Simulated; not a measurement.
The crystal is LaRhO3 (Pnma).

It takes space group Pnma (No. 62, orthorhombic). The conventional cell has a = 5.700 Å, b = 7.897 Å, c = 5.524 Å, α = 90.00°, β = 90.00°, γ = 90.00°. La has 8 O at 2.37 to 2.75 Å nearest. Nearest to Rh lie 6 O at 2.04 to 2.07 Å. O has 2 Rh at 2.05 to 2.07 Å and 3 La at 2.40 to 2.75 Å nearest. Nearest to O lie 2 Rh at 2.04 Å and 2 La at 2.37 to 2.48 Å. Farther neighbours and most contacts between anions are not listed.

```cif
data_structure
_symmetry_space_group_name_H-M 'P 1'
_symmetry_Int_Tables_number 1
_cell_length_a 5.7005
_cell_length_b 7.8968
_cell_length_c 5.5242
_cell_angle_alpha 90.000
_cell_angle_beta 90.000
_cell_angle_gamma 90.000
_cell_volume 248.68
loop_
_atom_site_label
_atom_site_type_symbol
_atom_site_fract_x
_atom_site_fract_y
_atom_site_fract_z
_atom_site_occupancy
La1 La 0.44296 0.25000 0.51397 1
La2 La 0.05704 0.75000 0.01397 1
La3 La 0.94296 0.25000 0.98603 1
La4 La 0.55704 0.75000 0.48603 1
Rh5 Rh 0.00000 0.00000 0.50000 1
Rh6 Rh 0.50000 0.00000 0.00000 1
Rh7 Rh 0.50000 0.50000 0.00000 1
Rh8 Rh 0.00000 0.50000 0.50000 1
O9 O 0.20220 0.04750 0.80300 1
O10 O 0.29780 0.95250 0.30300 1
O11 O 0.70220 0.45250 0.69700 1
O12 O 0.79780 0.54750 0.19700 1
O13 O 0.79780 0.95250 0.19700 1
O14 O 0.70220 0.04750 0.69700 1
O15 O 0.29780 0.54750 0.30300 1
O16 O 0.20220 0.45250 0.80300 1
O17 O 0.02040 0.25000 0.40820 1
O18 O 0.47960 0.75000 0.90820 1
O19 O 0.52040 0.25000 0.09180 1
O20 O 0.97960 0.75000 0.59180 1
```

The cell and positions come from the Crystallography Open Database and are kept as given unless a step says otherwise. Spin-orbit coupling is left out unless a run names it. PAW set soft_2, made with PBE.

Gaps computed with an electronic-structure code without a self-energy: LDA 0.52 eV and PBE0 2.90 eV. The mean ε∞ by LDA perturbation theory is 14.52.

What gap should G0W0 on LDA give (2×2×2 mesh, 935 empty bands, screening to 140 eV, default PAW files)?

About 1.10 eV: on its mesh the run moves the gap from 0.54 eV by +0.58 eV, and the mesh misses the edges by 0.02 eV. Among the scalar-relativistic levels given, LDA is nearest (−0.58 eV). One-shot corrections scale roughly with one over ε∞, here 0.07. Bands and cutoff are finite, so the gap is not at the basis limit. The miss can reach some tenths of an eV and take either sign; the mesh is an error of its own. The 2×2×2 mesh is coarse for this cell (its supercell is 11 Å along the shortest edge). The RPA ε∞ on it, from the LDA start, is 7.47, 7.99 and 8.52; such meshes misread the long-range screening, most where the gap is narrow. Empty 4f levels lie among the conduction bands. Their place in the start is unsure; it enters the screening, and the edge itself where they lie low. The runs have no spin polarisation. For a closed low-spin shell that is the natural state; where a d or f shell is open it is a constraint, and the gap is then not the crystal's own. With d states at the gap, one-shot GW leans hard on its start. The many-body steps are scalar-relativistic: spin-orbit coupling is not in them.

Wall times in the study that this comes from, which may hold more runs than are used here (LaRhO3, 20 atoms, cutoff 420 eV), all on 1 × NVIDIA GB200 (shared by up to 2 runs) with 24 threads of Arm Neoverse V2, shared host:

| run | level | k-mesh | empty bands | screening cutoff | frequencies | wall time |
| --- | --- | --- | --- | --- | --- | --- |
| SCF and bands | LDA | 4×4×4 | – | – | – | 2.6 s |
| G0W0 | LDA | 2×2×2 | 935 | 140 eV | contour deformation | 15 s |
| dielectric response | LDA | 4×4×4 | – | – | – | 21 s |
| SCF and bands | PBE0 | 4×2×4 | – | – | – | 31 s |

[Paths, hosts, dates, memory and timing lines, banners, echoed tables and standing remarks are left out of the program output.]

[Logs are printed without paths, hosts, clocks, repeated set-up lines and the standing remarks that a program may print on its own settings, such as how far it seeks lower states.]

[Runs of the session that timed out or met a known fault of the program may be left out.]

[Cells called generated may have been cut or substituted from an entry of the Crystallography Open Database or the Materials Project.]

[Hosts, paths, dates, database ids (printed as entryN), source tags and the programs' standing remarks are cut or masked in the printed files.]
